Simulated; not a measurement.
# V_O (site 1) (0) in a 28-atom cell of Ba2ZrO4 (I4/mmm)

One charge state (0) of a vacancy in Ba2ZrO4 (I4/mmm), run in a cell of 28 host atoms with 1 O taken out.

Method: plane-wave PAW DFT, PBEsol; relaxation and single points of a defect supercell.

**1. Set-up**

The cell holds 27 atoms: 8 Ba, 4 Zr and 15 O. Cell: a = 8.344 Å, b = 8.344 Å, c = 7.286 Å, α = 106.6°, β = 106.6°, γ = 90.0°. It derives from Ba2ZrO4 (space group I4/mmm). Nearest the centre at fractional (0.421, 0.421, 0.683): Zr23 at 2.11 Å, Ba1 at 2.59 Å, Ba8 at 2.95 Å, Ba2 at 2.95 Å, Ba22 at 2.95 Å, Ba15 at 2.95 Å, O12 at 2.97 Å, O20 at 2.97 Å.

Coordinates:

```xyz
27
Lattice="0.0000 -8.3441 0.0000 8.3441 0.0000 0.0000 -2.0860 2.0860 6.6624" Properties=species:S:1:pos:R:3 pbc="T T T"
Ba    2.0860   -2.0860    1.9597
Ba    0.0000    0.0000    4.7026
Zr    0.0000    0.0000    0.0000
O     0.0000    0.0000    2.1092
O     0.0000   -2.0860    0.0000
O     2.0860    0.0000    0.0000
Ba    6.2581   -2.0860    1.9597
Ba    4.1721    0.0000    4.7026
Zr    4.1721    0.0000    0.0000
O     6.2581   -2.0860    4.5532
O     4.1721    0.0000    2.1092
O     4.1721   -2.0860    0.0000
O     6.2581    0.0000    0.0000
Ba    2.0860   -6.2581    1.9597
Ba    0.0000   -4.1721    4.7026
Zr    0.0000   -4.1721    0.0000
O     2.0860   -6.2581    4.5532
O     0.0000   -4.1721    2.1092
O     0.0000   -6.2581    0.0000
O     2.0860   -4.1721    0.0000
Ba    6.2581   -6.2581    1.9597
Ba    4.1721   -4.1721    4.7026
Zr    4.1721   -4.1721    0.0000
O     6.2581   -6.2581    4.5532
O     4.1721   -4.1721    2.1092
O     4.1721   -6.2581    0.0000
O     6.2581   -4.1721    0.0000
```

Known beforehand: the electronic dielectric constant, (4.51, 4.51, 4.67), and the static one, (57.83, 57.83, 21.31), computed on the host (DFPT, PBEsol).

The cell's shortest repeat is 7.3 Å.

**2. Relaxation, PBEsol**

Random displacements of about 0.05 Å break the site symmetry at the start, so that the relaxation can reach a distorted minimum if there is one. Forces are taken on a 2×2×2 shifted mesh.

q0.relax/input.yaml reads:

```yaml
crystal:
  lattice:
    - [0.0, -4.17205938, 0.0]
    - [4.17205938, 0.0, 0.0]
    - [-2.08602969, 2.08602969, 6.66236898]
  atoms:
    - { symbol: Ba, position: [0.64707396, 0.64707396, 0.29414793] }
    - { symbol: Ba, position: [0.35292604, 0.35292604, 0.70585207] }
    - { symbol: Zr, position: [0.0, 0.0, 0.0] }
    - { symbol: O, position: [0.8417087, 0.8417087, 0.6834174] }
    - { symbol: O, position: [0.1582913, 0.1582913, 0.3165826] }
    - { symbol: O, position: [0.5, 0.0, 0.0] }
    - { symbol: O, position: [0.0, 0.5, 0.0] }
  supercell: [2, 2, 1]
  defects: [{ vacancy: 3 }]
basis:
  ecutwfc: 420
  xc_grid: 2
hamiltonian:
  xc: pbesol
  pseudopotentials: { kind: paw, paw: { folder: soft_1 }, xc_functional: pbe }
kpoints:
  mp_grid: { grid: [2, 2, 2], shift: [0.5, 0.5, 0.5] }
scf:
  occupations: { method: fixed }
  max_iter: 80
output:
  forces: true
  charged_corrections:
    epsilon: [4.51, 4.51, 4.67]
    static_epsilon: [57.83, 57.83, 21.31]
relax:
  f_tol: 0.02
  max_steps: 80
  random_displacement: { amplitude: 0.05, seed: 5271 }
checkpoint:
  write: "../q0.relax.run"
  compress: false
  write_wavefunctions: true
  write_every: 100000
```

The run is started by

```
> dft run input.yaml --threads 4 --pin off --max-ram 15073MiB --backend cpu --events-out ev --progress --plain --runs-dir out
```

Numbers of over 12 decimals in the logs are rounded to 6 here.

Output:

```text
[... repeated set-up lines and file paths are left out, and long positions are rounded to six places ...]
Engine: dft, x86_64-unknown-linux-gnu
Pseudopotentials: kind: paw
Pseudopotential: Ba, paw, valence charge 10, recommended cutoff 420 eV (normal), soft_1/Ba.paw
Pseudopotential: Zr, paw, valence charge 12, recommended cutoff 420 eV (normal), soft_1/Zr.paw
Pseudopotential: O, paw, valence charge 6, recommended cutoff 420 eV (normal), soft_1/O.paw
Functional definition: PBEsol
  exchange = pbesol_x
  correlation = pbesol_c
Crystal: 27 atoms, lattice volume = 463.863 Å³
Basis set: ecut = 420 eV, 9053 PW (Γ), exchange–correlation on 120×120×100 points (8 copies of the dense FFT grid, shifted against one another)
Bands: 136, of which v1, the nominal top of the filled ones, is band 109 counted from 1 (108 counted from 0)
Symmetry: 1 space group operations
k-points: 4 of 8 (time reversal used)
Non-local potential: Ba, projectors of the file, l = 0: 3, l = 1: 2, l = 2: 2, l = 3: 2
Non-local potential: Zr, projectors of the file, l = 0: 3, l = 1: 2, l = 2: 2, l = 3: 1
Non-local potential: O, projectors of the file, l = 0: 2, l = 1: 2, l = 2: 1
PAW form: soft (Blöchl's): semilocal exchange-correlation on the pseudo side does not see the compensation charge
PAW frozen core: Ba, regenerated for the run's functional, and the local potential with it (the file was generated under x = pbe(κ = 0.804, μ = 0.219515), c = pbe(β = 0.066725))
PAW frozen core: Zr, regenerated for the run's functional, and the local potential with it (the file was generated under x = pbe(κ = 0.804, μ = 0.219515), c = pbe(β = 0.066725))
PAW frozen core: O, regenerated for the run's functional, and the local potential with it (the file was generated under x = pbe(κ = 0.804, μ = 0.219515), c = pbe(β = 0.066725))
PAW one-centre angular grid: Ba, 194 points (default); XC on 64 Gauss nodes
PAW one-centre angular grid: Zr, 590 points (default); XC on 64 Gauss nodes
PAW one-centre angular grid: O, 110 points (default); XC on 64 Gauss nodes
Initial density: superposition of atomic densities (chi_scale 0.1, normalization cell, long waves kept (reshape's long-wave potential 0.21 eV rms))
Initial wavefunctions: pseudopotential atomic-orbital guess
Functional: x = pbesol(κ = 0.804, μ = 0.123457), c = pbesol(β = 0.046)
SCF iter   1: F=—  HF=-71879.991752 eV  |F-HF|=—  |Δ(HF+E_count)|=         —  Δρ=8.09e-2  dr2=3.27e1  ethr=3.10e-3  ⟨swp⟩=5.0  Hψ=1833  notcnv=0  defer=98
preconditioner: auto → Resta (q_TF=auto, 2.406 Å⁻¹)  ε∞=4.7  [insulator: Δε(μ)=1.454 eV  Ē_g=11.670 eV  n_scr=114 (ndim 8)  ℏωp=22.5 eV  f_vac=0.000  ε∞_Penn≈4.7]
SCF iter   2: F=—  HF=-71874.394016 eV  |F-HF|=—  |Δ(HF+E_count)|=    5.60e0  Δρ=3.31e-2  dr2=6.54e0  ethr=3.10e-3  ⟨swp⟩=3.0  Hψ=956  notcnv=0  defer=92
SCF iter   3: F=—  HF=-71873.519967 eV  |F-HF|=—  |Δ(HF+E_count)|=   8.74e-1  Δρ=1.47e-2  dr2=1.53e0  ethr=3.00e-3  ⟨swp⟩=2.0  Hψ=784  notcnv=0  defer=92
SCF iter   4: F=—  HF=-71873.404317 eV  |F-HF|=—  |Δ(HF+E_count)|=   1.16e-1  Δρ=7.30e-3  dr2=3.22e-1  ethr=7.04e-4  ⟨swp⟩=3.0  Hψ=657  notcnv=0  defer=100
SCF iter   5: F=—  HF=-71873.382574 eV  |F-HF|=—  |Δ(HF+E_count)|=   2.17e-2  Δρ=3.10e-3  dr2=4.41e-2  ethr=1.48e-4  ⟨swp⟩=3.0  Hψ=897  notcnv=0  defer=100
SCF iter   6: F=—  HF=-71873.386119 eV  |F-HF|=—  |Δ(HF+E_count)|=   3.54e-3  Δρ=6.85e-4  dr2=2.77e-3  ethr=2.02e-5  ⟨swp⟩=2.8  Hψ=759  notcnv=0  defer=100
SCF iter   7: F=—  HF=-71873.388750 eV  |F-HF|=—  |Δ(HF+E_count)|=   2.63e-3  Δρ=5.62e-4  dr2=1.39e-3  ethr=1.27e-6  ⟨swp⟩=2.0  Hψ=848  notcnv=0  defer=100
SCF iter   8: F=—  HF=-71873.388707 eV  |F-HF|=—  |Δ(HF+E_count)|=   4.37e-5  Δρ=1.38e-4  dr2=9.29e-5  ethr=6.39e-7  ⟨swp⟩=2.0  Hψ=756  notcnv=0  defer=100
SCF iter   9: F=—  HF=-71873.388756 eV  |F-HF|=—  |Δ(HF+E_count)|=   4.90e-5  Δρ=4.12e-5  dr2=1.02e-5  ethr=4.26e-8  ⟨swp⟩=2.0  Hψ=748  notcnv=0  defer=100
SCF iter  10: F=-71873.388760 eV  HF=-71873.388762 eV  |F-HF|=1.23e-6  |Δ(HF+E_count)|=   6.04e-6  Δρ=2.33e-5  dr2=2.17e-6  ethr=4.59e-9  ⟨swp⟩=4.0  Hψ=1616  notcnv=0
SCF 1 converged in 10 iterations: F = -71873.388760 eV  dr2 = 2.17e-6
  greatest PAW one-centre occupation: 0.997 electrons in one spin orbital (limit 2), on the Zr atom at site 8 (counted from 0), in its partial waves of l = 0
relax step   1: F+E_penalty+E_count = -71873.38876035 eV  Δ(F+E_penalty+E_count) = +0.000e0 eV  max|allowed force component| = 1.849e0 eV/Å  Δτ_max = 0.0000 Å  (10 SCF iters, dr2 threshold 1.00e-5 eV, accepted)
[... the SCF cycles and remarks between the steps are left out from here to the last step ...]
relax step   2: F+E_penalty+E_count = -71873.47323740 eV  Δ(F+E_penalty+E_count) = -8.448e-2 eV  max|allowed force component| = 1.158e0 eV/Å  Δτ_max = 0.1949 Å  (7 SCF iters, dr2 threshold 1.00e-4 eV, accepted)
relax step   3: F+E_penalty+E_count = -71873.81759980 eV  Δ(F+E_penalty+E_count) = -3.444e-1 eV  max|allowed force component| = 2.008e-1 eV/Å  Δτ_max = 0.1157 Å  (7 SCF iters, dr2 threshold 8.39e-5 eV, accepted)
relax step   4: F+E_penalty+E_count = -71873.82642759 eV  Δ(F+E_penalty+E_count) = -8.828e-3 eV  max|allowed force component| = 1.788e-2 eV/Å  Δτ_max = 0.0198 Å  (6 SCF iters, dr2 threshold 2.52e-6 eV, accepted)
iter 1 solved again at ethr=8.72e-10 eV; its pass at ethr=3.10e-3 eV (dr2=1.90e-6 eV) is discarded
SCF iter   1: F=—  HF=-71873.826502 eV  |F-HF|=—  |Δ(HF+E_count)|=         —  Δρ=2.18e-5  dr2=1.90e-6  ethr=8.72e-10  ⟨swp⟩=1.0  Hψ=1336  notcnv=0  defer=89
SCF iter   2: F=—  HF=-71873.826428 eV  |F-HF|=—  |Δ(HF+E_count)|=   7.30e-5  Δρ=9.32e-6  dr2=4.25e-7  ethr=8.72e-10  ⟨swp⟩=2.2  Hψ=842  notcnv=0  defer=89
SCF iter   3: F=—  HF=-71873.826429 eV  |F-HF|=—  |Δ(HF+E_count)|=   2.30e-8  Δρ=4.70e-6  dr2=1.36e-7  ethr=4.59e-11  ⟨swp⟩=4.0  Hψ=1616  notcnv=0
SCF iter   4: F=-71873.826429 eV  HF=-71873.826429 eV  |F-HF|=2.45e-8  |Δ(HF+E_count)|=   9.35e-8  Δρ=2.89e-6  dr2=3.70e-8  ethr=4.59e-11  ⟨swp⟩=4.0  Hψ=1596  notcnv=0
SCF 5 converged in 4 iterations: F = -71873.826429 eV  dr2 = 3.70e-8
relax step   5: F+E_penalty+E_count = -71873.82642858 eV  Δ(F+E_penalty+E_count) = -9.903e-7 eV  max|allowed force component| = 1.770e-2 eV/Å  Δτ_max = 0.0000 Å  (4 SCF iters, accepted)
NSCF: frozen V_eff on 4 k-points
the band table was solved once a step of the walk had ended and its energy, with any forces and stress, was formed, with the checks that follow a solve (2840 applications of the Hamiltonian). They found nothing against the state; [...]
SCF converged after 4 iterations
Free energy (F): -71873.826429 eV
Harris-Foulkes:  -71873.826429 eV  (|F-HF|=2.45e-8)
Internal energy: -71873.826429 eV  (E = F + TS)
E sigma→0 (E₀):  -71873.826429 eV
Fermi energy:    12.111559 eV
--- Per-component energies (eV) ---
  E_band       = -538.890536
  E_kinetic    = 5083.635536
  E_local      = -11956.105627  (includes V_loc(G=0)·N_el)
  E_nonlocal   = 1840.391769
  E_hartree    = 4500.204940
  E_xc         = -3267.751219
  E_vxc        = -3142.485787  (∫ρ·V_xc dr)
  E_paw        = -54868.933053  (= ΣΔE_a)
  E_vpaw       = -1364.746675  (= ΣTr[D̂ρ^β])
  E_aug_tail   = 0.011385  (compensation charges beyond the density's cutoff)
  E_ewald      = -13207.683862
  E_core_change = 2.403703  (= ΣΔE_core)
  E_smearing   = -0.000000  (= −TS)
  E_closure    = -0.000000  (closes the sum)
  Σ components = -71873.826429   (vs F -71873.826429, Δ=0.00e0)
--- Forces (eV/Å), atoms counted from 1 ---
  atom   1  Ba    -0.00752806     0.00581347     0.00671767
  atom   2  Ba     0.00633891    -0.00548590    -0.00018546
  atom   3  Zr     0.00005272     0.00103673    -0.00045946
  atom   4  O     -0.00925360     0.00561029    -0.00777089
  atom   5  O     -0.00026301    -0.00391494    -0.00301543
  atom   6  O      0.00479207    -0.00206932    -0.00154734
  atom   7  Ba     0.01222171    -0.00034484    -0.00108153
  atom   8  Ba    -0.00324650     0.00087395    -0.00347235
  atom   9  Zr    -0.00332355    -0.00425071     0.01770169
  atom  10  O     -0.00872907    -0.00115598    -0.01631694
  atom  11  O      0.00418462     0.00796651     0.00617114
  atom  12  O      0.00347898    -0.01396903     0.00254781
  atom  13  O     -0.00340979     0.00735455    -0.00656767
  atom  14  Ba    -0.00284961    -0.00970712    -0.00086351
  atom  15  Ba     0.00040623     0.00369106    -0.00273546
  atom  16  Zr     0.01123578    -0.00488065     0.01590457
  atom  17  O      0.00139670     0.00985778    -0.01350212
  atom  18  O     -0.01011226    -0.00250676     0.00678322
  atom  19  O     -0.00776521     0.00538072    -0.00730634
  atom  20  O      0.00742816    -0.00021718     0.00024302
  atom  21  Ba     0.00819344    -0.00637783    -0.00176683
  atom  22  Ba     0.00406264    -0.00383355     0.00040512
  atom  23  Zr    -0.00545952     0.00426143     0.00978320
  atom  24  O     -0.00815407     0.00812066    -0.00174244
  atom  25  O      0.00125152     0.00252567     0.01587609
  atom  26  O      0.00799251     0.00286155    -0.00720377
  atom  27  O     -0.00293910    -0.00664333    -0.00660076
  max |Σ_I F_I| component: 4.78e-6 eV/Å
--- Band table (eV) ---
  k-point 0: bands = ["-37.9066", "-37.8706", "-37.8432", "-37.8431", [... 128 left out ...] "15.6829", "15.7487", "15.8566", "15.8809"]
  k-point 1: bands = ["-37.9066", "-37.8706", "-37.8432", "-37.8431", [... 128 left out ...] "15.3358", "15.7765", "15.8790", "15.9722"]
  [... further k-points left out ...]
--- Relaxed structure (5 steps of the walk, 5 accepted, 0 SCFs on fresh bases) ---
  F+E_penalty+E_count = -71873.82642858 eV   max|allowed force component| = 1.770e-2 eV/Å
  atoms:
    - { symbol: Ba, position: [0.317400, 0.316211, 0.282749] }
    - { symbol: Ba, position: [0.173394, 0.171949, 0.708730] }
    - { symbol: Zr, position: [-0.000805, -0.002142, -7.591503210446734e-5] }
    - { symbol: O, position: [0.076593, 0.075633, 0.316348] }
    - { symbol: O, position: [0.251219, -0.000148, 0.005746] }
    - { symbol: O, position: [0.000991, 0.249758, 0.005271] }
    - { symbol: Ba, position: [0.321409, 0.825598, 0.298302] }
    - { symbol: Ba, position: [0.173584, 0.678604, 0.707763] }
    - { symbol: Zr, position: [-0.000705, 0.498876, 0.000196] }
    - { symbol: O, position: [0.419536, 0.922130, 0.685540] }
    - { symbol: O, position: [0.076144, 0.580592, 0.315837] }
    - { symbol: O, position: [0.252054, 0.498253, 0.001782] }
    - { symbol: O, position: [-0.000111, 0.748508, 0.000218] }
    - { symbol: Ba, position: [0.827110, 0.320110, 0.298246] }
    - { symbol: Ba, position: [0.679942, 0.172160, 0.707748] }
    - { symbol: Zr, position: [0.500228, -0.002084, 0.000383] }
    - { symbol: O, position: [0.923428, 0.418496, 0.685440] }
    - { symbol: O, position: [0.582293, 0.074596, 0.315910] }
    - { symbol: O, position: [0.749782, -0.001657, -9.678883190564852e-5] }
    - { symbol: O, position: [0.499818, 0.250757, 0.002009] }
    - { symbol: Ba, position: [0.825981, 0.824600, 0.295838] }
    - { symbol: Ba, position: [0.680494, 0.679079, 0.710856] }
    - { symbol: Zr, position: [0.504621, 0.503223, 0.017028] }
    - { symbol: O, position: [0.923474, 0.921837, 0.683982] }
    - { symbol: O, position: [0.585509, 0.584198, 0.320933] }
    - { symbol: O, position: [0.747245, 0.497023, -0.004306] }
    - { symbol: O, position: [0.498304, 0.745843, -0.004345] }
```

Run time: 21 s. Hardware: 4 threads of AMD EPYC 9R14 (Zen 4), shared host; peak memory 1.6 GiB; 81 s of CPU time.

Step by step:

```
step  energy less that of the first step (eV)  largest force component (eV/Å)
   1                                   0.0000                          1.8489
   2                                  -0.0845                          1.1584
   3                                  -0.4288                          0.2008
   4                                  -0.4377                          0.0179
   5                                  -0.4377                          0.0177
```

The atoms that moved most (Å, from the sites as typed, ahead of the random displacement, the mean shift of all atoms taken out):

```
atom      dx      dy      dz  length
Zr23   0.003  -0.003   0.103   0.103
 Ba1  -0.026   0.027  -0.086   0.094
 O25   0.045  -0.044   0.019   0.066
 Ba2  -0.032   0.031   0.009   0.046
 O27  -0.014   0.005  -0.039   0.042
 O26  -0.004   0.014  -0.039   0.042
 O18  -0.025  -0.028  -0.015   0.040
Ba22   0.023  -0.023   0.023   0.040
```

The relaxed structure:

```xyz
27
Lattice="0.0000 -8.3441 0.0000 8.3441 0.0000 0.0000 -2.0860 2.0860 6.6624" Properties=species:S:1:pos:R:3 pbc="T T T"
Ba    2.0487   -2.0586    1.8838
Ba   -0.0437    0.0316    4.7218
Zr   -0.0177    0.0066   -0.0005
O    -0.0288    0.0208    2.1076
O    -0.0132   -2.0842    0.0383
O     2.0730    0.0027    0.0351
Ba    6.2666   -2.0596    1.9874
Ba    4.1859    0.0280    4.7154
Zr    4.1623    0.0063    0.0013
O     6.2643   -2.0706    4.5673
O     4.1857    0.0235    2.1042
O     4.1538   -2.0994    0.0119
O     6.2452    0.0014    0.0014
Ba    2.0489   -6.2794    1.9870
Ba   -0.0399   -4.1971    4.7153
Zr   -0.0182   -4.1732    0.0026
O     2.0621   -6.2753    4.5667
O    -0.0366   -4.1997    2.1047
O    -0.0136   -6.2565   -0.0006
O     2.0882   -4.1663    0.0134
Ba    6.2634   -6.2750    1.9710
Ba    4.1834   -4.1953    4.7360
Zr    4.1634   -4.1751    0.1134
O     6.2651   -6.2788    4.5569
O     4.2051   -4.2161    2.1382
O     4.1562   -6.2441   -0.0287
O     6.2325   -4.1670   -0.0289
```

The largest force component ends at 0.0177 eV/Å, within the tolerance of 0.02 eV/Å. The energy fell by 0.44 eV, counted from the randomly displaced start.

Neighbours of the ideal centre at the end:

```
atom  distance (Å)
Zr23         2.223
 Ba1         2.670
 O27         2.928
 O26         2.936
 O12         2.966
 O20         2.975
Ba22         2.980
 Ba8         2.984
Ba15         3.000
 Ba2         3.008
```

(Part 1 of 3 ends here.)

[Logs are printed without paths, hosts, clocks, repeated set-up lines and the standing remarks that a program may print on its own settings, such as how far it seeks lower states.]

[Hosts, paths, dates, database ids (printed as entryN), source tags and the programs' standing remarks are cut or masked in the printed files.]

[A defect's name tells the site on which it was built; relaxed atoms can leave that site.]

[For some hosts the program warned that the k-mesh of the response run may be too coarse for force constants and the static dielectric constant; such warnings are not shown here.]
